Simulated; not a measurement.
**CaS (Oldhamite, Fm-3m): thermal expansion under pressure**

Wanted: expansion, heat capacity and stiffness of CaS (Oldhamite) along isobars.

Method: DFT RPBE, scalar-relativistic, plane waves, PAW.

Most raw output is cut from this account.

The database entry behind the starting cell differs from later determinations by our own check (0.1 to 0.3 % short, probably kX units), so it need not match the best structure at ambient conditions.

## (1) The structure

Symmetry: Fm-3m, No. 225, cubic system. Conventional cell: a = 5.686 Å, b = 5.686 Å, c = 5.686 Å, α = 90.00°, β = 90.00°, γ = 90.00°. Ca has 6 S at 2.84 Å nearest. Nearest to S lie 6 Ca at 2.84 Å. Farther neighbours and most contacts between anions are not listed.

## (2) A first coarse run

Before spending time, one coarse run tells the gap and the pressure of the starting cell.

Contents of input.yaml:

```yaml
crystal:
  lattice:
    - [0.0, 2.843, 2.843]
    - [2.843, 0.0, 2.843]
    - [2.843, 2.843, 0.0]
  atoms:
    - { symbol: Ca, position: [0.0, 0.0, 0.0] }
    - { symbol: S, position: [0.5, 0.5, 0.5] }
kpoints:
  mp_grid: { grid: [6, 6, 6] }
hamiltonian:
  xc: rpbe
scf:
  occupations: { method: gaussian, width: 0.1 }
output:
  forces: true
  stress: true
  eigenvalues: true
```

Command:

```console
dft run input.yaml --threads 4 --pin off --max-ram 8192MiB --backend cpu --events-out ev --progress --plain --runs-dir out
```

It took 0.37 s on 4 threads of Arm Neoverse V1, shared host; peak memory 0.27 GiB; 0.95 s of CPU time.

Numbers from this step:

- pressure: 3.042 GPa
- gap on the k-mesh: 2.475 eV
- volume per atom: 22.98 Å³

The start is under 3.0 GPa at this level and looks like an insulator or semiconductor on this mesh.

## (3) Finding the static equilibrium

Phonons are second derivatives about a minimum, so cell and atoms are relaxed first, inside the symmetry of the start.

input.yaml, the sections that differ from step 2:

```yaml
kpoints:
  mp_grid: { grid: [8, 8, 8] }
scf:
  occupations: { method: gaussian, width: 0.02 }
output:
  forces: true
  stress: true
  eigenvalues: true
  write_density: true
  write_potential: true
  elf: true
  volumetric_format: npy
relax:
  adjacent_minimum: "off"
  f_tol: 0.005
  max_steps: 80
  cell: { stress_tol: 0.05 }
# crystal, hamiltonian: as in step 2
```

Elapsed: 2.1 s, on 4 threads; peak memory 0.31 GiB.

The steps of the relaxation:

```csv
step,energy less that of the first step (eV),largest force component (eV/Å),pressure (GPa),volume (Å³)
1,0.0000,0.0000,3.04,45.96
2,-0.0172,0.0000,-1.27,49.73
3,-0.0224,0.0000,-0.11,48.55
4,-0.0224,0.0000,0.00,48.45
5*,-0.0226,0.0000,0.00,48.45
```

Relaxation steps marked * repeat the geometry before them on a plane-wave basis chosen anew for their cell, so energy and pressure can jump there.

The run keeps the 48 symmetry operations that it works with, so distortions that break them were not tested.

```csv
"conventional cell, symmetrised",before,after,change
a (Å),5.686,5.787,+1.8 %
b (Å),5.686,5.787,+1.8 %
c (Å),5.686,5.787,+1.8 %
volume (Å³/atom),22.98,24.23,+5.4 %
```

The relaxed structure:

```xyz
2
Lattice="0.0000 2.8936 2.8936 2.8936 0.0000 2.8936 2.8936 2.8936 0.0000" Properties=species:S:1:pos:R:3 pbc="T T T"
Ca    0.0000    0.0000    0.0000
S     2.8936    2.8936    2.8936
```

Numbers from this step:

- pressure: -0.003581 GPa
- gap on the k-mesh: 2.586 eV
- volume per atom: 24.23 Å³

ELF in the ac plane of the conventional cell at fractional y = 0.000, with atoms of Ca and S within 0.2 Å of it. It is the smooth field of the valence electrons, not physical close to the nuclei.

Ten even steps from '_' (0.05) to '@' (0.85), each cell a mean:
```
@@@@**..++@@@@==::##@@%%..--@@@@
@@%%--__++@@@@@@%%@@@@##....**@@
==::____--##@@@@@@@@%%++____..--
......____--++++++++==..____....
%%%%**--______....______..++##%%
@@@@@@**..__--**##++..__==%%@@@@
**%%@@%%..::%%@@@@@@++__++@@@@##
__**@@%%..==@@@@@@@@##..++@@%%::
::##@@%%..--@@@@@@@@**..++@@@@==
%%@@@@##....**@@@@%%--__++@@@@@@
@@@@%%++____..--==::____--##@@@@
++++==..____..........____--++++
..______..++##%%%%%%**--______..
##++..__==%%@@@@@@@@@@**..__--**
@@@@++__++@@@@##**%%@@%%..::%%@@
@@@@##..++@@%%::__**@@%%..==@@@@
```
Columns run along a (5.8 Å), rows up along c (5.8 Å), edges of the conventional cell, whose origin can differ from the input's. Atoms in or near the plane, at fractional coordinates: Ca at (0.00, 0.00), Ca at (0.50, 0.50), S at (0.50, 0.00), S at (0.00, 0.50).

Electrostatic potential energy in the ac plane of the conventional cell at fractional y = 0.000, with atoms of Ca and S within 0.2 Å of it. With pseudopotentials it is smooth inside the atoms' cores, unlike the true potential.

Ten even steps from '_' (-57 eV) to '@' (9 eV), each cell a mean:
```
__::**@@@@%%++======##@@@@%%==__
--++%%@@@@@@##++++**@@@@@@%%##==
##%%@@@@@@@@@@%%%%@@@@@@@@@@%%%%
@@@@@@@@@@@@@@@@@@@@@@@@@@@@@@@@
@@@@@@@@@@@@@@@@%%@@@@@@@@@@@@@@
##%%@@@@@@@@%%****##%%@@@@@@@@##
==++%%@@@@%%++::..==##@@@@@@**==
++==##@@@@##--____..**%%@@%%++==
====##@@@@%%==____::**@@@@%%++==
++**@@@@@@%%##==--++%%@@@@@@##++
%%@@@@@@@@@@%%%%##%%@@@@@@@@@@%%
@@@@@@@@@@@@@@@@@@@@@@@@@@@@@@@@
%%@@@@@@@@@@@@@@@@@@@@@@@@@@@@@@
**##%%@@@@@@@@####%%@@@@@@@@%%**
..==##@@@@@@**====++%%@@@@%%++::
__..**%%@@%%++==++==##@@@@##--__
```
Columns run along a (5.8 Å; values clipped at the 3rd and 97th percentile), rows up along c (5.8 Å), edges of the conventional cell, whose origin can differ from the input's. Atoms in or near the plane, at fractional coordinates: Ca at (0.00, 0.00), Ca at (0.50, 0.50), S at (0.50, 0.00), S at (0.00, 0.50).

Valence density in the ac plane of the conventional cell at fractional y = 0.000, with atoms of Ca and S within 0.2 Å of it. It is the smooth field of the valence electrons, not physical close to the nuclei.

Ten steps, logarithmic in the rise over the least value, from '_' (0.1 e/Å³) to '@' (6.4 e/Å³), each cell a mean:
```
@@%%++::::==**++++**++--::==##@@
##**--..::--++****++==::..::++##
==--..__..::--======--..____::==
::..______..::::::::..______..::
----::______..::::..______..::--
++++--::__..--++**==::__..--==++
++**++--..--**%%%%##==..::==++**
--++++--::==##@@@@%%**::::==**++
++**++--::==##@@@@%%++::::==**++
**++==::..::++####**--..::--++**
====--..____::====--..__..::--==
::::..______..::::..______..::::
::..______..::------::______..::
**==::__..--==++++++--::__..--++
%%##==..::==++**++**++--..--**%%
@@%%**::::==**++--++++--::==##@@
```
Columns run along a (5.8 Å), rows up along c (5.8 Å), edges of the conventional cell, whose origin can differ from the input's. Atoms in or near the plane, at fractional coordinates: Ca at (0.00, 0.00), Ca at (0.50, 0.50), S at (0.50, 0.00), S at (0.00, 0.50).

The relaxation ends with a pressure of 0.00 GPa.

## (4) Tight relaxation

The relaxation is repeated with tighter thresholds on force and stress, since phonons are sensitive to what is left; a change of mesh or smearing in the input moves the cell too.

Contents of input.yaml:

```yaml
crystal:
  lattice:
    - [0.0, 2.893559135, 2.893559135]
    - [2.893559135, 0.0, 2.893559135]
    - [2.893559135, 2.893559135, 0.0]
  atoms:
    - { symbol: Ca, position: [0.0, 0.0, 0.0] }
    - { symbol: S, position: [0.5, 0.5, 0.5] }
kpoints:
  mp_grid: { grid: [8, 8, 8] }
hamiltonian:
  xc: rpbe
scf:
  occupations: { method: fixed }
output:
  forces: true
  stress: true
  eigenvalues: true
relax:
  adjacent_minimum: "off"
  f_tol: 0.001
  max_steps: 60
  cell: { stress_tol: 0.01 }
```

Elapsed: 0.99 s, on 4 threads; peak memory 0.31 GiB.

Little changed from the start: no atom moved by 0.005 Å and no cell edge by 0.1 %.

This step gave:

```
pressure : -0.003580 GPa
```

The residual pressure is -0.0036 GPa, small enough for phonons.

## (5) A faulty attempt

This input was changed on purpose, to see how the program answers.

input.yaml, the sections that differ from step 4:

```yaml
scf:
  occupations: { method: fixed }
  max_iter: 50
output:
  eigenvalues: true
phonons:
  method: dfpt
  qmesh: [4, 4, 4]
  thermal_expansion: { pressure: "5 eV" }
# crystal, kpoints, hamiltonian: as in step 4
# relax: removed
```

Elapsed: 0.02 s, on 4 threads; peak memory 0.022 GiB.

The input was rejected at the start.

The program's message: “Error: YAML parse error: error: line 21 column 34: expected [pressure], got [energy] (`eV`)
  --> <input>:21:34
   |
19 |   method: dfpt
20 |   qmesh: [4, 4, 4]
21 |   thermal_expansion: { pressure: " …”

The fault put into the input: a pressure in the wrong unit.

## (6) Relaxation under pressure, pressure 2 GPa

The study at pressure needs a start near its own equilibrium, so the cell is first relaxed to that pressure.

input.yaml, the sections that differ from step 5:

```yaml
scf:
  occupations: { method: fixed }
output:
  forces: true
  stress: true
  eigenvalues: true
relax:
  adjacent_minimum: "off"
  f_tol: 0.001
  max_steps: 60
  cell: { stress_tol: 0.05, p_target: 2.0 }
# crystal, kpoints, hamiltonian: as in step 5
# phonons: removed
```

It took 1.9 s on 4 threads; peak memory 0.31 GiB; 6.3 s of CPU time.

Relaxation path:

```csv
step,energy less that of the first step (eV),largest force component (eV/Å),pressure (GPa),volume (Å³)
1,0.0000,0.0000,0.00,48.45
2,0.0235,0.0000,3.12,45.90
3,0.0097,0.0000,1.94,46.78
4,0.0103,0.0000,2.00,46.74
5*,0.0104,0.0000,2.00,46.74
```

Relaxation steps marked * repeat the geometry before them on a plane-wave basis chosen anew for their cell, so energy and pressure can jump there.

Forces are held to the 48 operations that the run works with; a distortion that breaks them can't arise in this run.

```csv
"conventional cell, symmetrised",before,after,change
a (Å),5.787,5.718,-1.2 %
b (Å),5.787,5.718,-1.2 %
c (Å),5.787,5.718,-1.2 %
volume (Å³/atom),24.23,23.37,-3.5 %
```

The relaxed structure:

```xyz
2
Lattice="0.0000 2.8590 2.8590 2.8590 0.0000 2.8590 2.8590 2.8590 0.0000" Properties=species:S:1:pos:R:3 pbc="T T T"
Ca    0.0000    0.0000    0.0000
S     2.8590    2.8590    2.8590
```

This step gave:

| Property | Result |
| --- | --- |
| pressure | 1.998 GPa |
| gap on the k-mesh | 2.513 eV |
| volume per atom | 23.37 Å³ |

## (7) Phonons on strained cells, pressure 2 GPa

The study relaxes the crystal at several strains, solves the phonons on some of them and minimises the free energy at each temperature (static energy, vibrations, the electrons in a metal, and PV under a set pressure); the q-mesh sets how far the force constants reach.

Contents of input.yaml:

```yaml
crystal:
  lattice:
    - [0.0, 2.8589993497, 2.8589993497]
    - [2.8589993497, 0.0, 2.8589993497]
    - [2.8589993497, 2.8589993497, 0.0]
  atoms:
    - { symbol: Ca, position: [0.0, 0.0, 0.0] }
    - { symbol: S, position: [0.5, 0.5, 0.5] }
kpoints:
  mp_grid: { grid: [8, 8, 8] }
hamiltonian:
  xc: rpbe
scf:
  occupations: { method: fixed }
output:
  eigenvalues: true
phonons:
  method: dfpt
  qmesh: [4, 4, 4]
  temperatures: { t_max: 800.0, t_step: 50 }
  thermal_expansion: { pressure: 2.0 }
```

Run time: 6.5 min. Hardware: 4 threads; peak memory 1.1 GiB.

Numbers from this step:

```
volume expansion coefficient at 298 K            : 43.35 1e-6/K
C_P at 298 K                                     : 23.62 J/mol-atom/K
entropy at 298 K                                 : 29.26 J/mol-atom/K
isothermal bulk modulus at 298 K                 : 55.93 GPa
Grüneisen parameter at 298 K                     : 1.494
volume at 298 K                                  : 23.71 Å³/atom
principal linear expansion coefficients at 298 K : 14.45, 14.45, 14.45 1e-6/K
```

Strained cells of the study; zero-point energy where phonons were solved; the pressures are stresses at a fixed cutoff and can carry an offset from the finite basis. Expansion cells, by row:

```csv
cell,|a| (Å),|b| (Å),|c| (Å),V (Å³/atom),E - E_lowest (meV/atom),"pressure, compression positive (GPa)",gap (eV),zero-point energy (meV/atom)
1,4.043,4.043,4.043,23.37,5.17,1.994,2.513,-
2,4.076,4.076,4.076,23.93,0.565,0.635,2.563,-
3,4.011,4.011,4.011,22.82,14.58,3.488,2.459,-
4,4.043,4.043,4.043,23.37,5.123,1.985,2.513,36
5,4.064,4.064,4.064,23.73,1.713,1.119,2.545,35.18
6,4.09,4.09,4.09,24.19,0,0.073,2.583,34.12
7,4.113,4.113,4.113,24.61,0.939,-0.787,2.615,33.2
8,4.003,4.003,4.003,22.68,17.64,3.876,2.445,-
9,4.023,4.023,4.023,23.03,10.41,2.903,2.48,-
10,4.146,4.146,4.146,25.2,5.933,-1.887,2.656,-
```

Quasi-harmonic; a, b, c are the run's own cell vectors. Expansion, by row:

```csv
T (K),a (Å),b (Å),c (Å),alpha (deg),beta (deg),gamma (deg),cell volume (Å³/cell),alpha_a (1e-6/K),alpha_b (1e-6/K),alpha_c (1e-6/K),alpha_V (1e-6/K),C_P (J/mol-atom/K),C_V (J/mol-atom/K),S (J/mol-atom/K),B_T (GPa),B_S (GPa),Grueneisen,extrapolation,fit error (1e-6/K)
0,4.052,4.052,4.052,60,60,60,47.03,0,0,0,0,0,0,0,58.66,58.66,-,0,0
50,4.052,4.052,4.052,60,60,60,47.04,2.15,2.15,2.15,6.44,4.362,4.36,1.479,58.61,58.63,1.226,0,0
100,4.053,4.053,4.053,60,60,60,47.07,7.94,7.94,7.94,23.81,13.92,13.88,7.654,58.25,58.45,1.417,0,0
150,4.055,4.055,4.055,60,60,60,47.14,11.18,11.18,11.18,33.54,18.98,18.84,14.38,57.72,58.14,1.459,0,0
200,4.057,4.057,4.057,60,60,60,47.23,12.84,12.84,12.84,38.53,21.45,21.21,20.22,57.14,57.79,1.476,0,0.01
250,4.06,4.06,4.06,60,60,60,47.32,13.82,13.82,13.82,41.45,22.81,22.47,25.16,56.53,57.4,1.486,0,0.01
298.1,4.063,4.063,4.063,60,60,60,47.42,14.45,14.45,14.45,43.35,23.62,23.17,29.26,55.93,57.01,1.494,0,0.01
300,4.063,4.063,4.063,60,60,60,47.42,14.47,14.47,14.47,43.41,23.64,23.19,29.4,55.91,57,1.494,0,0.01
350,4.066,4.066,4.066,60,60,60,47.53,14.96,14.96,14.96,44.89,24.2,23.65,33.09,55.28,56.58,1.502,0,0.01
400,4.069,4.069,4.069,60,60,60,47.64,15.37,15.37,15.37,46.1,24.61,23.95,36.35,54.64,56.16,1.509,0,0.01
450,4.072,4.072,4.072,60,60,60,47.75,15.72,15.72,15.72,47.17,24.93,24.16,39.27,53.99,55.72,1.516,0,0.01
500,4.075,4.075,4.075,60,60,60,47.86,16.05,16.05,16.05,48.15,25.2,24.31,41.91,53.33,55.28,1.522,0,0.01
550,4.079,4.079,4.079,60,60,60,47.98,16.36,16.36,16.36,49.09,25.43,24.42,44.32,52.66,54.83,1.529,0,0.01
600,4.082,4.082,4.082,60,60,60,48.1,16.67,16.67,16.67,50.02,25.64,24.51,46.55,51.98,54.37,1.536,0,0.01
650,4.086,4.086,4.086,60,60,60,48.22,16.98,16.98,16.98,50.94,25.83,24.57,48.61,51.29,53.91,1.544,0,0.01
700,4.089,4.089,4.089,60,60,60,48.34,17.29,17.29,17.29,51.87,26.01,24.62,50.53,50.59,53.44,1.551,0,0.02
750,4.093,4.093,4.093,60,60,60,48.47,17.6,17.6,17.6,52.81,26.19,24.67,52.33,49.88,52.96,1.559,0,0.02
800,4.096,4.096,4.096,60,60,60,48.6,17.93,17.93,17.93,53.79,26.37,24.7,54.02,49.16,52.48,1.566,0,0.03
```

The expansion coefficient by temperature; values in 1e-6/K:

```csv
temperature (K),volume,principal 1
0,0,0
50,6.44,2.15
100,23.8,7.94
150,33.5,11.2
200,38.5,12.8
250,41.5,13.8
298,43.4,14.4
300,43.4,14.5
350,44.9,15.0
400,46.1,15.4
450,47.2,15.7
500,48.1,16.1
550,49.1,16.4
600,50.0,16.7
650,50.9,17.0
700,51.9,17.3
750,52.8,17.6
800,53.8,17.9
```

At 298 K the volume expansion is 43.4 × 10⁻⁶/K and B_T is 55.9 GPa. The program raised the cutoff to 487.2 eV by itself: with no cutoff typed, the study takes about 1.16 times the default for its relaxations and scales it with the volume for the phonons.

## (8) Relaxation under pressure, pressure 10 GPa

Contents of input.yaml:

```yaml
crystal:
  lattice:
    - [0.0, 2.893559135, 2.893559135]
    - [2.893559135, 0.0, 2.893559135]
    - [2.893559135, 2.893559135, 0.0]
  atoms:
    - { symbol: Ca, position: [0.0, 0.0, 0.0] }
    - { symbol: S, position: [0.5, 0.5, 0.5] }
kpoints:
  mp_grid: { grid: [8, 8, 8] }
hamiltonian:
  xc: rpbe
scf:
  occupations: { method: fixed }
output:
  forces: true
  stress: true
  eigenvalues: true
relax:
  adjacent_minimum: "off"
  f_tol: 0.001
  max_steps: 60
  cell: { stress_tol: 0.05, p_target: 10.0 }
```

Run time: 1.9 s. Hardware: 4 threads; peak memory 0.31 GiB.

Relaxation path:

```csv
step,energy less that of the first step (eV),largest force component (eV/Å),pressure (GPa),volume (Å³)
1,0.0000,0.0000,0.00,48.45
2,0.1943,0.0000,10.51,41.71
3,0.1764,0.0000,9.90,41.99
4,0.1793,0.0000,10.00,41.94
5*,0.1796,0.0000,10.00,41.94
```

Relaxation steps marked * repeat the geometry before them on a plane-wave basis chosen anew for their cell, so energy and pressure can jump there.

Forces are held to the 48 operations that the run works with; a distortion that breaks them can't arise in this run.

```csv
"conventional cell, symmetrised",before,after,change
a (Å),5.787,5.515,-4.7 %
b (Å),5.787,5.515,-4.7 %
c (Å),5.787,5.515,-4.7 %
volume (Å³/atom),24.23,20.97,-13.4 %
```

The relaxed structure:

```xyz
2
Lattice="0.0000 2.7576 2.7576 2.7576 0.0000 2.7576 2.7576 2.7576 0.0000" Properties=species:S:1:pos:R:3 pbc="T T T"
Ca    0.0000    0.0000    0.0000
S     2.7576    2.7576    2.7576
```

Numbers from this step:

```yaml
pressure: 9.997 GPa
gap_on_the_k_mesh: 2.234 eV
volume_per_atom: 20.97 Å³
```

[end of part 1 of 2]

[Logs are printed without paths, hosts, clocks, repeated set-up lines and the standing remarks that a program may print on its own settings, such as how far it seeks lower states.]

[Hosts, paths, dates, database ids (printed as entryN), source tags and the programs' standing remarks are cut or masked in the printed files.]

[A step with changed settings may run another functional than the one named; its input shows which.]
